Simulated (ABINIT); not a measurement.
# Quasiparticle gap of TlBiSe2 (R-3m) in ABINIT

Aim: the G0W0 gap of TlBiSe2 (R-3m) on PBEsol, step by step.

Method: PBEsol and many-body steps on it, plane waves, in ABINIT 10.8.3.

Report form: the programs' logs are mostly left out.

### Step 1. The structure

The structure is trigonal, space group R-3m (No. 166). Conventional cell: a = 4.282 Å, b = 4.282 Å, c = 22.755 Å, α = 90.00°, β = 90.00°, γ = 120.00°. Tl has 6 Se at 3.28 Å nearest. Bi has 6 Se at 2.97 Å nearest. Nearest to Se lie 3 Bi at 2.97 Å and 3 Tl at 3.28 Å. Farther neighbours and most contacts between anions are not listed.

Structure file:

```cif
data_structure
_symmetry_space_group_name_H-M 'P 1'
_symmetry_Int_Tables_number 1
_cell_length_a 7.9778
_cell_length_b 7.9778
_cell_length_c 7.9778
_cell_angle_alpha 31.137
_cell_angle_beta 31.137
_cell_angle_gamma 31.137
_cell_volume 120.46
loop_
_atom_site_label
_atom_site_type_symbol
_atom_site_fract_x
_atom_site_fract_y
_atom_site_fract_z
_atom_site_occupancy
Tl1 Tl 0.50000 0.50000 0.50000 1
Bi2 Bi 0.00000 0.00000 0.00000 1
Se3 Se 0.73880 0.73880 0.73880 1
Se4 Se 0.26120 0.26120 0.26120 1
```

The cell and positions are those that the Materials Project relaxed with its own functionals (PBE, PBE+U or r2SCAN), kept fixed. Spin-orbit coupling is left out unless a step names it.

### Step 2. Ground state

This step: ABINIT 10.8.3; DFT, PBEsol, plane waves, norm-conserving pseudopotentials.

The ground-state density comes first.

Contents of run.abi:

```
acell 3*1.0 Angstrom
rprim 
  2.141164201300 1.236201728000 7.584980690000
  -2.141164201300 1.236201728000 7.584980690000
  0.000000000000 -2.472403456000 7.584980690000
ntypat 3
znucl 81 83 34
natom 4
typat 1 2 3 3
xred 
  0.500000000000 0.500000000000 0.500000000000
  0.000000000000 0.000000000000 0.000000000000
  0.738803630000 0.738803630000 0.738803630000
  0.261196370000 0.261196370000 0.261196370000
pp_dirpath "pseudos"
pseudos "Tl.upf, Bi.upf, Se.upf"
ecut 48
ngkpt 4 4 4
nshiftk 1
shiftk 0 0 0
kptopt 1
chksymbreak 0
nband 52
occopt 1
tolvrs 1e-08
nstep 60
prtwf 0
optforces 0
optstress 0
indata_prefix "in"
outdata_prefix "out"
tmpdata_prefix "tmp"
```

On the command line:

```
$ OMP_NUM_THREADS=1 mpirun -n 4 abinit run.abi > log
```

It took 4.9 min on 4 MPI ranks of Arm Neoverse V1, shared host; peak memory 1.6 GiB.

Numbers from this step:

```
total energy               : -29925.6582 eV
gap                        : 0.1415 eV
k of the valence top       : 0, 0, 0
k of the conduction bottom : 0, 0, 0
least direct gap           : 0.1415 eV
```

The gap is direct, at Γ.

### Step 3. Bands along the symmetry lines

The cheap functional maps the bands first; the places of the edges decide which points the dearer methods must see.

Contents of run.abi:

```
acell 3*1.0 Angstrom
rprim 
  2.141164201300 1.236201728000 7.584980690000
  -2.141164201300 1.236201728000 7.584980690000
  0.000000000000 -2.472403456000 7.584980690000
ntypat 3
znucl 81 83 34
natom 4
typat 1 2 3 3
xred 
  0.500000000000 0.500000000000 0.500000000000
  0.000000000000 0.000000000000 0.000000000000
  0.738803630000 0.738803630000 0.738803630000
  0.261196370000 0.261196370000 0.261196370000
pp_dirpath "pseudos"
pseudos "Tl.upf, Bi.upf, Se.upf"
ecut 48
iscf -2
irdden 1
kptopt 0
nkpt 31
kpt 
  0.00000000 0.00000000 0.00000000
  0.12500000 0.12500000 0.12500000
  0.25000000 0.25000000 0.25000000
  0.37500000 0.37500000 0.37500000
  0.50000000 0.50000000 0.50000000
  0.57890624 0.42109376 0.50000000
  0.65781249 0.34218751 0.50000000
  0.73671873 0.26328127 0.50000000
  0.81562497 0.18437503 0.50000000
  0.50000000 -0.18437503 0.18437503
  0.50000000 -0.13828127 0.13828127
  0.50000000 -0.09218751 0.09218751
  0.50000000 -0.04609376 0.04609376
  0.50000000 0.00000000 0.00000000
  0.37500000 0.00000000 0.00000000
  0.25000000 0.00000000 0.00000000
  0.12500000 0.00000000 0.00000000
  0.00000000 0.00000000 0.00000000
  0.08554688 -0.08554688 0.00000000
  0.17109376 -0.17109376 0.00000000
  0.25664064 -0.25664064 0.00000000
  0.34218752 -0.34218752 -0.00000000
  0.65781248 0.00000000 0.34218752
  0.61835936 0.00000000 0.38164064
  0.57890624 0.00000000 0.42109376
  0.53945312 0.00000000 0.46054688
  0.50000000 0.00000000 0.50000000
  0.37500000 0.00000000 0.37500000
  0.25000000 0.00000000 0.25000000
  0.12500000 0.00000000 0.12500000
  0.00000000 0.00000000 0.00000000
istwfk *1
nband 53
nbdbuf 2
tolwfr 1e-08
nstep 40
prtwf 0
prtvol 0
indata_prefix "in"
outdata_prefix "out"
tmpdata_prefix "tmp"
```

Run time: 3.8 min. Hardware: 4 MPI ranks; peak memory 0.98 GiB.

Numbers from this step:

* gap: 0.1415 eV
* k of the valence top: 0, 0, 0
* k of the conduction bottom: 0, 0, 0
* least direct gap: 0.1415 eV

The gap is 0.141 eV, as in the run before at this level.

The electronic bands at the labelled points (eV, zero at the top of the highest filled band):

```tsv
point	band 43	band 44	band 45	band 46	band 47	band 48	band 49	band 50
Γ	-1.91	-1.28	-1.28	0.00	0.14	1.65	1.65	5.01
halfway	-1.79	-1.32	-1.32	-0.47	0.77	1.77	1.77	4.11
T	-1.60	-1.37	-1.37	-0.71	1.24	1.91	1.91	3.40
halfway	-2.26	-1.98	-1.23	-1.08	2.05	2.29	2.78	3.95
H2	-3.32	-2.14	-1.46	-1.21	2.12	2.20	3.41	3.68
jump to H0	-3.32	-2.14	-1.46	-1.21	2.12	2.20	3.41	3.68
halfway	-3.43	-2.47	-0.97	-0.78	1.64	1.88	3.55	3.88
L	-2.65	-2.22	-1.99	-1.68	2.32	2.87	3.09	4.03
halfway	-2.17	-1.45	-1.38	-0.81	1.76	1.98	2.56	4.15
Γ	-1.91	-1.28	-1.28	0.00	0.14	1.65	1.65	5.01
halfway	-2.63	-1.35	-0.76	-0.59	1.61	1.67	2.27	4.40
S0	-3.45	-2.11	-1.62	-0.84	1.54	2.68	3.15	4.04
jump to S2	-3.45	-2.11	-1.62	-0.84	1.54	2.68	3.15	4.04
halfway	-3.07	-2.10	-1.60	-0.73	0.99	2.38	2.87	4.01
F	-3.24	-1.40	-1.30	-0.26	0.36	1.59	2.10	4.10
halfway	-2.17	-1.59	-1.36	-1.04	1.99	2.51	2.55	3.86
Γ	-1.91	-1.28	-1.28	0.00	0.14	1.65	1.65	5.01
```

### Step 4. Empty states on the mesh, 4×4×4 mesh, 102 bands

The sums over transitions need many empty states on a uniform mesh; this step solves for them.

Contents of run.abi:

```
acell 3*1.0 Angstrom
rprim 
  2.141164201300 1.236201728000 7.584980690000
  -2.141164201300 1.236201728000 7.584980690000
  0.000000000000 -2.472403456000 7.584980690000
ntypat 3
znucl 81 83 34
natom 4
typat 1 2 3 3
xred 
  0.500000000000 0.500000000000 0.500000000000
  0.000000000000 0.000000000000 0.000000000000
  0.738803630000 0.738803630000 0.738803630000
  0.261196370000 0.261196370000 0.261196370000
pp_dirpath "pseudos"
pseudos "Tl.upf, Bi.upf, Se.upf"
ecut 48
ngkpt 4 4 4
nshiftk 1
shiftk 0 0 0
kptopt 1
chksymbreak 0
iscf -2
irdden 1
istwfk *1
nband 102
nbdbuf 8
tolwfr 1e-09
nstep 60
prtvol 0
indata_prefix "in"
outdata_prefix "out"
tmpdata_prefix "tmp"
```

It took 4.5 min on 4 MPI ranks; peak memory 0.95 GiB.

This step gave:

| Item | Value |
| --- | --- |
| gap | 0.1415 eV |
| k of the valence top | 0, 0, 0 |
| k of the conduction bottom | 0, 0, 0 |
| least direct gap | 0.1415 eV |
| k points computed | 13 |
| lowest point of the top converged band, above the valence top | 25.11 eV |

On this mesh the gap is 0.141 eV.

### Step 5. Screening, 4×4×4 mesh, 94 bands, screening to 81.6 eV

The RPA dielectric matrix is built and inverted for each q.

This step: RPA screening on PBEsol, plane waves, norm-conserving pseudopotentials.

Edit run.abi of step 4 so:

```diff
@@ -22,10 +22,11 @@
 chksymbreak 0
-iscf -2
-irdden 1
 istwfk *1
-nband 102
-nbdbuf 8
-tolwfr 1e-09
-nstep 60
-prtvol 0
+occopt 1
+irdwfk 1
+optdriver 3
+nband 94
+ecuteps 3
+inclvkb 2
+awtr 1
+symchi 1
 indata_prefix "in"
```

It took 15 min on 4 MPI ranks; peak memory 11 GiB; 62 min of CPU time.

This step gave:

* ε∞ with local fields, on this mesh, along the program's q direction: 86.47
* the same without local fields: 96.08
* plasma frequency: 32.45 eV
* plane waves in the screening matrix: 209

Local fields lower ε∞ by 10 %.

### Step 6. Self-energy, 4×4×4 mesh, 94 bands, screening to 81.6 eV

The self-energy is evaluated for the states that the input lists, and the levels follow from it, in one-shot runs by the linearised quasiparticle equation.

This step: G0W0 on PBEsol, plane waves, norm-conserving pseudopotentials.

Edit run.abi of step 5 so:

```diff
@@ -25,8 +25,15 @@
 irdwfk 1
-optdriver 3
+optdriver 4
 nband 94
+gwcalctyp 0
+ecutsigx 48
+symsigma 1
+nkptgw 1
+kptgw 
+  0.0000000000 0.0000000000 0.0000000000
+bdgw 
+  44 49
 ecuteps 3
-inclvkb 2
-awtr 1
-symchi 1
+irdscr 1
+ppmodel 1
 indata_prefix "in"
```

It took 31 s on 4 MPI ranks; peak memory 11 GiB.

This step gave:

```yaml
g0w0_gap_on_the_points_computed: 0.08700 eV
starting_gap_on_the_mesh: 0.1415 eV
k_of_the_valence_top: 0, 0, 0
k_of_the_conduction_bottom: 0, 0, 0
z_at_the_valence_top: 0.793
z_at_the_conduction_bottom: 0.805
least_direct_g0w0_gap_on_the_computed_points: 0.08700 eV
```

The gap on the mesh goes from 0.14 eV to 0.09 eV, a correction of −0.05 eV.

Limits: finite bands, cutoff and mesh; model gap, bands may invert with spin-orbit coupling; no spin-orbit coupling. v1 is the top filled band, c1 the lowest empty one. Levels before and after the correction, in eV, zero at the valence-band top of each column:

```tsv
	conduction bottom	valence top
Kohn-Sham	0.14	0.00
G0W0	0.09	0.00
```

```tsv
	level	energy (eV)
Kohn-Sham	Γ v3-v2	-1.275
Kohn-Sham	Γ v1	0.000
Kohn-Sham	Γ c1	0.141
Kohn-Sham	Γ c2-c3	1.647
G0W0	Γ v3-v2	-1.534
G0W0	Γ v1	0.000
G0W0	Γ c1	0.087
G0W0	Γ c2-c3	1.834
```

### Step 7. Where the time went

Times are wall times on 4 MPI ranks of Arm Neoverse V1, shared host, good to a factor of about two.

```tsv
step	time	share	memory (GiB)
ground state	4.9 min	17 %	1.6
bands along the symmetry lines	3.8 min	13 %	0.98
empty states on the mesh	4.5 min	15 %	0.95
screening	15 min	53 %	11
self-energy	31 s	2 %	11
```

### Step 8. Results

```json
{"PBEsol gap": "0.14 eV, direct", "G0W0 gap on the mesh": "0.09 eV", "GW settings": "4×4×4 mesh, 94 bands, screening to 81.6 eV, Godby-Needs plasmon pole", "known limits": "not at the basis limit; model gap, bands may invert with spin-orbit coupling; mesh may overstate the screening; no spin-orbit coupling"}
```

**Reading.** G0W0 moves the gap on the mesh from 0.14 eV to 0.09 eV (−0.05 eV), with Z of 0.79 and 0.81 at the edges. Local fields lower the RPA ε∞ on this mesh from 96.08 to 86.47. Only 1 of the mesh's irreducible points was corrected, so a valley elsewhere could overtake. The dearest step here is «screening». Bands and cutoff are finite, so the gap is not at the basis limit. The miss can reach some tenths of an eV and take either sign; the mesh is an error of its own. In the G0W0 run levels were corrected at 1 k point alone, so a gap called «on the mesh» is the least over those, and an edge elsewhere would be missed. Where an edge is built on 6p states of lead, bismuth or thallium, scalar-relativistic gaps usually stand too wide, by a few tenths to over one eV. With atoms this heavy and so narrow a gap, spin-orbit coupling can invert the bands. These scalar-relativistic gaps are then model values, not to be set against experiment, and a spin-orbit change taken from DFT can't simply be added. The RPA ε∞ on this mesh reaches over 25; with a narrow direct gap a coarse mesh can overstate it, and the correction is then too small.

[Paths, hosts, dates, memory and timing lines, banners, echoed tables and standing remarks are left out of the program output.]

[Logs are printed without paths, hosts, clocks, repeated set-up lines and the standing remarks that a program may print on its own settings, such as how far it seeks lower states.]

[Runs of the session that timed out or met a known fault of the program may be left out.]

[Hosts, paths, dates, database ids (printed as entryN), source tags and the programs' standing remarks are cut or masked in the printed files.]

[G0W0 gaps are taken among the corrected bands and points alone; a level outside them can change the order at an edge.]

[Where the unnamed code stands beside ABINIT at settings called matched, ABINIT's density can come from a denser mesh and the files from another edition; pairs whose starting gaps differed by over 0.03 eV were left out, so agreement reads better than it is.]
